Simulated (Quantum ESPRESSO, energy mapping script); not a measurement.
# MnSe: energy mapping under PBE+U (3 eV), QE, GBRV

Wanted: the magnetic order of MnSe, its couplings and an estimate of its ordering temperature, by PBE+U (3 eV), QE, GBRV.

Calculated with Quantum ESPRESSO 7.5; PBE with U = 3 eV on Mn d, ortho-atomic projectors; plane waves, U on orthogonalised atomic orbitals unless named otherwise, collinear spin, no spin–orbit coupling.

Experimental background.

“Structural and Magnetic Phase Transitions in MnTe-MnSe solid solutions” (2014, arxiv:1410.6562) quotes from earlier work for MnSe, NaCl-type cubic (powder): ordering temperature (Neel temperature of cubic phase) about 130 K [literature value; sample partly (30%) converted to NiAs phase below about 270 K, stacking …].

Report form: the programs' logs are mostly left out.

The database entry behind the starting cell differs from later determinations by our own check (about 0.4 % short), so it need not match the best structure at ambient conditions.

## Step 1: Starting point

The structure is cubic, space group Fm-3m (No. 225). Conventional cell: a = 5.440 Å, b = 5.440 Å, c = 5.440 Å, α = 90.00°, β = 90.00°, γ = 90.00°. Nearest to Mn lie 6 Se at 2.72 Å. Nearest to Se lie 6 Mn at 2.72 Å. Farther neighbours and most contacts between anions are not listed.

Structure file:

```cif
data_structure
_symmetry_space_group_name_H-M 'Fm-3m'
_symmetry_Int_Tables_number 225
_cell_length_a 5.4400
_cell_length_b 5.4400
_cell_length_c 5.4400
_cell_angle_alpha 90.000
_cell_angle_beta 90.000
_cell_angle_gamma 90.000
_cell_volume 160.99
loop_
_atom_site_label
_atom_site_type_symbol
_atom_site_symmetry_multiplicity
_atom_site_Wyckoff_symbol
_atom_site_fract_x
_atom_site_fract_y
_atom_site_fract_z
_atom_site_occupancy
Mn1 Mn 4 a 0.00000 0.00000 0.00000 1
Se1 Se 4 b 0.50000 0.00000 0.00000 1
```

The U corrects the self-interaction that lets semilocal functionals spread d and f electrons too far. Its value here is typed, not computed. These runs use Quantum ESPRESSO.

## Step 2: Run 1 (parallel; cell A, 4 atoms)

Each cell gets its own parallel run on the same mesh, so that most of the mesh error cancels in the differences.

The potential files are GBRV's for PBE; pw.x takes the functional from them.

The input, pw.in:

```
&control
  calculation = 'scf'
  prefix = 'pw'
  outdir = './tmp/'
  pseudo_dir = './pseudo/'
  verbosity = 'low'
/
&system
  ibrav = 0
  nat = 4
  ntyp = 2
  ecutwfc = 45
  ecutrho = 360
  nbnd = 38
  occupations = 'smearing'
  smearing = 'fd'
  degauss = 0.00367493
  nspin = 2
  starting_magnetization(1) = 0.3000
/
&electrons
  conv_thr = 1.0e-08
  electron_maxstep = 120
  mixing_beta = 0.3
  mixing_mode = 'plain'
/
ATOMIC_SPECIES
  Mn 54.9380 Mn.upf
  Se 78.9710 Se.upf
CELL_PARAMETERS angstrom
  0.00000000 -2.72000000 -2.72000000
  -2.72000000 0.00000000 -2.72000000
  2.72000000 2.72000000 -5.44000000
ATOMIC_POSITIONS crystal
  Mn 0.50000000 0.50000000 0.50000000
  Mn 0.00000000 0.00000000 0.00000000
  Se 0.75000000 0.75000000 0.75000000
  Se 0.25000000 0.25000000 0.25000000
K_POINTS automatic
  6 6 6 0 0 0
HUBBARD {ortho-atomic}
U Mn-3d 3
```

The run is started by

```bash
> OMP_NUM_THREADS=1 mpirun -n 4 pw.x -nk 4 -in pw.in > pw.out
```

Elapsed: 33 s, on 4 MPI ranks of Arm Neoverse V2, shared host; peak memory 0.67 GiB; 2.2 min of CPU time.

Spin moment in the sphere by atom:

| atom | spin moment in the sphere (μB) |
| --- | --- |
| Mn1 | 4.54 |
| Mn2 | 4.54 |
| Se3 | 0.10 |
| Se4 | 0.10 |

The run ends ferromagnetic.

## Step 3: Compensated +− start in cell A (4 atoms)

This order reverses 6 of the 12 neighbours at 3.85 Å, 6 of the 6 neighbours at 5.44 Å and 12 of the 24 neighbours at 6.66 Å, counted for an average magnetic atom.

Edit pw.in of step 2 so:

```diff
@@ -10,6 +10,6 @@
   nat = 4
-  ntyp = 2
+  ntyp = 3
   ecutwfc = 45
   ecutrho = 360
-  nbnd = 38
+  nbnd = 33
   occupations = 'smearing'
@@ -19,2 +19,3 @@
   starting_magnetization(1) = 0.3000
+  starting_magnetization(2) = -0.3000
 /
@@ -27,3 +28,4 @@
 ATOMIC_SPECIES
-  Mn 54.9380 Mn.upf
+  Mn1 54.9380 Mn.upf
+  Mn2 54.9380 Mn.upf
   Se 78.9710 Se.upf
@@ -34,4 +36,4 @@
 ATOMIC_POSITIONS crystal
-  Mn 0.50000000 0.50000000 0.50000000
-  Mn 0.00000000 0.00000000 0.00000000
+  Mn1 0.50000000 0.50000000 0.50000000
+  Mn2 0.00000000 0.00000000 0.00000000
   Se 0.75000000 0.75000000 0.75000000
@@ -41,2 +43,3 @@
 HUBBARD {ortho-atomic}
-U Mn-3d 3
+U Mn1-3d 3
+U Mn2-3d 3
```

It took 33 s on 4 MPI ranks; peak memory 0.5 GiB.

Spin moment in the sphere by atom:

```csv
atom,spin moment in the sphere (μB)
Mn1,4.43
Mn2,-4.43
Se3,0.00
Se4,0.00
```

The run ends antiferromagnetic, 65.08 meV a magnetic atom below the parallel order of its cell.

## Step 4: Parallel start in cell B (4 atoms)

The parallel order again, as the reference for this cell.

This run holds the same structure in another cell (c 6.663 → 5.440 Å, α 73.2 → 90.0°, β 73.2 → 90.0°, γ 60.0 → 90.0°).

The input, pw.in:

```
&control
  calculation = 'scf'
  prefix = 'pw'
  outdir = './tmp/'
  pseudo_dir = './pseudo/'
  verbosity = 'low'
/
&system
  ibrav = 0
  nat = 4
  ntyp = 2
  ecutwfc = 45
  ecutrho = 360
  nbnd = 38
  occupations = 'smearing'
  smearing = 'fd'
  degauss = 0.00367493
  nspin = 2
  starting_magnetization(1) = 0.3000
/
&electrons
  conv_thr = 1.0e-08
  electron_maxstep = 120
  mixing_beta = 0.3
  mixing_mode = 'plain'
/
ATOMIC_SPECIES
  Mn 54.9380 Mn.upf
  Se 78.9710 Se.upf
CELL_PARAMETERS angstrom
  0.00000000 -2.72000000 -2.72000000
  0.00000000 2.72000000 -2.72000000
  5.44000000 0.00000000 0.00000000
ATOMIC_POSITIONS crystal
  Mn 0.50000000 0.50000000 0.50000000
  Mn 0.00000000 0.00000000 0.00000000
  Se 0.50000000 0.50000000 0.00000000
  Se 0.00000000 0.00000000 0.50000000
K_POINTS automatic
  6 6 4 0 0 0
HUBBARD {ortho-atomic}
U Mn-3d 3
```

The job ended after 27 s (4 MPI ranks; peak memory 0.49 GiB).

The run ends ferromagnetic. For each magnetic atom its energy differs from the parallel run of the first cell by -0.93 meV, an error that one common reference would have brought in.

## Step 5: Run 4 (compensated +−; cell B, 4 atoms)

This order reverses 8 of the 12 neighbours at 3.85 Å, 0 of the 6 neighbours at 5.44 Å and 16 of the 24 neighbours at 6.66 Å, counted for an average magnetic atom.

Edit pw.in of step 4 so:

```diff
@@ -10,6 +10,6 @@
   nat = 4
-  ntyp = 2
+  ntyp = 3
   ecutwfc = 45
   ecutrho = 360
-  nbnd = 38
+  nbnd = 33
   occupations = 'smearing'
@@ -19,2 +19,3 @@
   starting_magnetization(1) = 0.3000
+  starting_magnetization(2) = -0.3000
 /
@@ -27,3 +28,4 @@
 ATOMIC_SPECIES
-  Mn 54.9380 Mn.upf
+  Mn1 54.9380 Mn.upf
+  Mn2 54.9380 Mn.upf
   Se 78.9710 Se.upf
@@ -34,4 +36,4 @@
 ATOMIC_POSITIONS crystal
-  Mn 0.50000000 0.50000000 0.50000000
-  Mn 0.00000000 0.00000000 0.00000000
+  Mn1 0.50000000 0.50000000 0.50000000
+  Mn2 0.00000000 0.00000000 0.00000000
   Se 0.50000000 0.50000000 0.00000000
@@ -41,2 +43,3 @@
 HUBBARD {ortho-atomic}
-U Mn-3d 3
+U Mn1-3d 3
+U Mn2-3d 3
```

Run time: 26 s. Hardware: 4 MPI ranks; peak memory 0.64 GiB; 1.7 min of CPU time.

The run ends antiferromagnetic, 19.99 meV a magnetic atom below the parallel order of its cell.

## Step 6: Parallel start in cell C (6 atoms)

A new cell needs its own zero of energy.

The input, pw.in:

```
&control
  calculation = 'scf'
  prefix = 'pw'
  outdir = './tmp/'
  pseudo_dir = './pseudo/'
  verbosity = 'low'
/
&system
  ibrav = 0
  nat = 6
  ntyp = 2
  ecutwfc = 45
  ecutrho = 360
  nbnd = 54
  occupations = 'smearing'
  smearing = 'fd'
  degauss = 0.00367493
  nspin = 2
  starting_magnetization(1) = 0.3000
/
&electrons
  conv_thr = 1.5e-08
  electron_maxstep = 120
  mixing_beta = 0.3
  mixing_mode = 'plain'
/
ATOMIC_SPECIES
  Mn 54.9380 Mn.upf
  Se 78.9710 Se.upf
CELL_PARAMETERS angstrom
  0.00000000 2.72000000 2.72000000
  0.00000000 2.72000000 -2.72000000
  -8.16000000 -2.72000000 0.00000000
ATOMIC_POSITIONS crystal
  Mn 0.00000000 0.00000000 0.00000000
  Mn 0.33333333 0.33333333 0.66666667
  Mn 0.66666667 0.66666667 0.33333333
  Se 0.83333333 0.83333333 0.66666667
  Se 0.16666667 0.16666667 0.33333333
  Se 0.50000000 0.50000000 0.00000000
K_POINTS automatic
  6 6 6 0 0 0
HUBBARD {ortho-atomic}
U Mn-3d 3
```

Elapsed: 62 s, on 4 MPI ranks; peak memory 0.96 GiB; 4.1 min of CPU time.

The run ends ferromagnetic. For each magnetic atom its energy differs from the parallel run of the first cell by -1.26 meV, an error that one common reference would have brought in.

## Step 7: Order 6: uncompensated ++−, cell C of 6 atoms

This order reverses 5.33 of the 12 neighbours at 3.85 Å, 1.33 of the 6 neighbours at 5.44 Å and 16 of the 24 neighbours at 6.66 Å, counted for an average magnetic atom.

Edit pw.in of step 6 so:

```diff
@@ -10,6 +10,6 @@
   nat = 6
-  ntyp = 2
+  ntyp = 3
   ecutwfc = 45
   ecutrho = 360
-  nbnd = 54
+  nbnd = 49
   occupations = 'smearing'
@@ -19,2 +19,3 @@
   starting_magnetization(1) = 0.3000
+  starting_magnetization(2) = -0.3000
 /
@@ -27,3 +28,4 @@
 ATOMIC_SPECIES
-  Mn 54.9380 Mn.upf
+  Mn1 54.9380 Mn.upf
+  Mn2 54.9380 Mn.upf
   Se 78.9710 Se.upf
@@ -34,5 +36,5 @@
 ATOMIC_POSITIONS crystal
-  Mn 0.00000000 0.00000000 0.00000000
-  Mn 0.33333333 0.33333333 0.66666667
-  Mn 0.66666667 0.66666667 0.33333333
+  Mn1 0.00000000 0.00000000 0.00000000
+  Mn1 0.33333333 0.33333333 0.66666667
+  Mn2 0.66666667 0.66666667 0.33333333
   Se 0.83333333 0.83333333 0.66666667
@@ -43,2 +45,3 @@
 HUBBARD {ortho-atomic}
-U Mn-3d 3
+U Mn1-3d 3
+U Mn2-3d 3
```

Run time: 78 s. Hardware: 4 MPI ranks; peak memory 0.96 GiB; 5.2 min of CPU time.

The run ends ferrimagnetic, 31.91 meV a magnetic atom below the parallel order of its cell.

## Step 8: Order 7: parallel, cell D of 6 atoms

This run holds the same structure in another cell (c 8.601 → 9.422 Å, α 102.9 → 90.0°, β 102.9 → 90.0°, γ 90.0 → 120.0°).

The input, pw.in:

```
&control
  calculation = 'scf'
  prefix = 'pw'
  outdir = './tmp/'
  pseudo_dir = './pseudo/'
  verbosity = 'low'
/
&system
  ibrav = 0
  nat = 6
  ntyp = 2
  ecutwfc = 45
  ecutrho = 360
  nbnd = 54
  occupations = 'smearing'
  smearing = 'fd'
  degauss = 0.00367493
  nspin = 2
  starting_magnetization(1) = 0.3000
/
&electrons
  conv_thr = 1.5e-08
  electron_maxstep = 120
  mixing_beta = 0.3
  mixing_mode = 'plain'
/
ATOMIC_SPECIES
  Mn 54.9380 Mn.upf
  Se 78.9710 Se.upf
CELL_PARAMETERS angstrom
  0.00000000 2.72000000 2.72000000
  -2.72000000 0.00000000 -2.72000000
  -5.44000000 -5.44000000 5.44000000
ATOMIC_POSITIONS crystal
  Mn 0.00000000 0.00000000 0.00000000
  Mn 0.33333333 0.66666667 0.66666667
  Mn 0.66666667 0.33333333 0.33333333
  Se 0.66666667 0.33333333 0.83333333
  Se 0.00000000 0.00000000 0.50000000
  Se 0.33333333 0.66666667 0.16666667
K_POINTS automatic
  6 6 3 0 0 0
HUBBARD {ortho-atomic}
U Mn-3d 3
```

Wall time 44 s (4 MPI ranks); peak memory 0.83 GiB.

The run ends ferromagnetic. For each magnetic atom its energy differs from the parallel run of the first cell by 0.04 meV, an error that one common reference would have brought in.

## Step 9: Uncompensated ++− start in cell D (6 atoms)

This order reverses 4 of the 12 neighbours at 3.85 Å, 4 of the 6 neighbours at 5.44 Å and 12 of the 24 neighbours at 6.66 Å, counted for an average magnetic atom.

Edit pw.in of step 8 so:

```diff
@@ -10,6 +10,6 @@
   nat = 6
-  ntyp = 2
+  ntyp = 3
   ecutwfc = 45
   ecutrho = 360
-  nbnd = 54
+  nbnd = 49
   occupations = 'smearing'
@@ -19,2 +19,3 @@
   starting_magnetization(1) = 0.3000
+  starting_magnetization(2) = -0.3000
 /
@@ -27,3 +28,4 @@
 ATOMIC_SPECIES
-  Mn 54.9380 Mn.upf
+  Mn1 54.9380 Mn.upf
+  Mn2 54.9380 Mn.upf
   Se 78.9710 Se.upf
@@ -34,5 +36,5 @@
 ATOMIC_POSITIONS crystal
-  Mn 0.00000000 0.00000000 0.00000000
-  Mn 0.33333333 0.66666667 0.66666667
-  Mn 0.66666667 0.33333333 0.33333333
+  Mn1 0.00000000 0.00000000 0.00000000
+  Mn1 0.33333333 0.66666667 0.66666667
+  Mn2 0.66666667 0.33333333 0.33333333
   Se 0.66666667 0.33333333 0.83333333
@@ -43,2 +45,3 @@
 HUBBARD {ortho-atomic}
-U Mn-3d 3
+U Mn1-3d 3
+U Mn2-3d 3
```

Elapsed: 55 s, on 4 MPI ranks; peak memory 0.77 GiB.

The run ends ferrimagnetic, 53.44 meV a magnetic atom below the parallel order of its cell.

## Step 10: Order 9: parallel, cell E of 6 atoms

This run holds the same structure in another cell (b 3.847 → 5.440 Å, c 9.422 → 6.663 Å, α 90.0 → 114.1°, β 90.0 → 106.8°, γ 120.0 → 90.0°).

The input, pw.in:

```
&control
  calculation = 'scf'
  prefix = 'pw'
  outdir = './tmp/'
  pseudo_dir = './pseudo/'
  verbosity = 'low'
/
&system
  ibrav = 0
  nat = 6
  ntyp = 2
  ecutwfc = 45
  ecutrho = 360
  nbnd = 54
  occupations = 'smearing'
  smearing = 'fd'
  degauss = 0.00367493
  nspin = 2
  starting_magnetization(1) = 0.3000
/
&electrons
  conv_thr = 1.5e-08
  electron_maxstep = 120
  mixing_beta = 0.3
  mixing_mode = 'plain'
/
ATOMIC_SPECIES
  Mn 54.9380 Mn.upf
  Se 78.9710 Se.upf
CELL_PARAMETERS angstrom
  0.00000000 -2.72000000 -2.72000000
  -5.44000000 0.00000000 0.00000000
  2.72000000 5.44000000 -2.72000000
ATOMIC_POSITIONS crystal
  Mn 0.66666667 0.66666667 0.33333333
  Mn 0.33333333 0.33333333 0.66666667
  Mn 0.00000000 0.00000000 0.00000000
  Se 0.66666667 0.16666667 0.33333333
  Se 0.33333333 0.83333333 0.66666667
  Se 0.00000000 0.50000000 0.00000000
K_POINTS automatic
  6 6 6 0 0 0
HUBBARD {ortho-atomic}
U Mn-3d 3
```

Run time: 1.8 min. Hardware: 4 MPI ranks; peak memory 1.1 GiB; 7.3 min of CPU time.

The run ends ferromagnetic. For each magnetic atom its energy differs from the parallel run of the first cell by -2.54 meV, an error that one common reference would have brought in.

## Step 11: Uncompensated ++− start in cell E (6 atoms)

This order reverses 6.67 of the 12 neighbours at 3.85 Å, 2.67 of the 6 neighbours at 5.44 Å and 8 of the 24 neighbours at 6.66 Å, counted for an average magnetic atom.

Edit pw.in of step 10 so:

```diff
@@ -10,6 +10,6 @@
   nat = 6
-  ntyp = 2
+  ntyp = 3
   ecutwfc = 45
   ecutrho = 360
-  nbnd = 54
+  nbnd = 49
   occupations = 'smearing'
@@ -19,2 +19,3 @@
   starting_magnetization(1) = 0.3000
+  starting_magnetization(2) = -0.3000
 /
@@ -27,3 +28,4 @@
 ATOMIC_SPECIES
-  Mn 54.9380 Mn.upf
+  Mn1 54.9380 Mn.upf
+  Mn2 54.9380 Mn.upf
   Se 78.9710 Se.upf
@@ -34,5 +36,5 @@
 ATOMIC_POSITIONS crystal
-  Mn 0.66666667 0.66666667 0.33333333
-  Mn 0.33333333 0.33333333 0.66666667
-  Mn 0.00000000 0.00000000 0.00000000
+  Mn1 0.66666667 0.66666667 0.33333333
+  Mn1 0.33333333 0.33333333 0.66666667
+  Mn2 0.00000000 0.00000000 0.00000000
   Se 0.66666667 0.16666667 0.33333333
@@ -43,2 +45,3 @@
 HUBBARD {ortho-atomic}
-U Mn-3d 3
+U Mn1-3d 3
+U Mn2-3d 3
```

It took 1.7 min on 4 MPI ranks; peak memory 1.1 GiB.

The run ends ferrimagnetic, 44.26 meV a magnetic atom below the parallel order of its cell.

(Continued in part 2 of 2.)

[Logs and program files are shortened in this print: banners, set-up blocks, solver, clock and traceback lines can be left out without a mark of their own.]

[Logs are printed without paths, hosts, clocks, repeated set-up lines and the standing remarks that a program may print on its own settings, such as how far it seeks lower states.]

[Hosts, paths, dates, database ids (printed as entryN), source tags and the programs' standing remarks are cut or masked in the printed files.]

[Where a cell is said to come from a database of computed structures, the database is the Materials Project.]
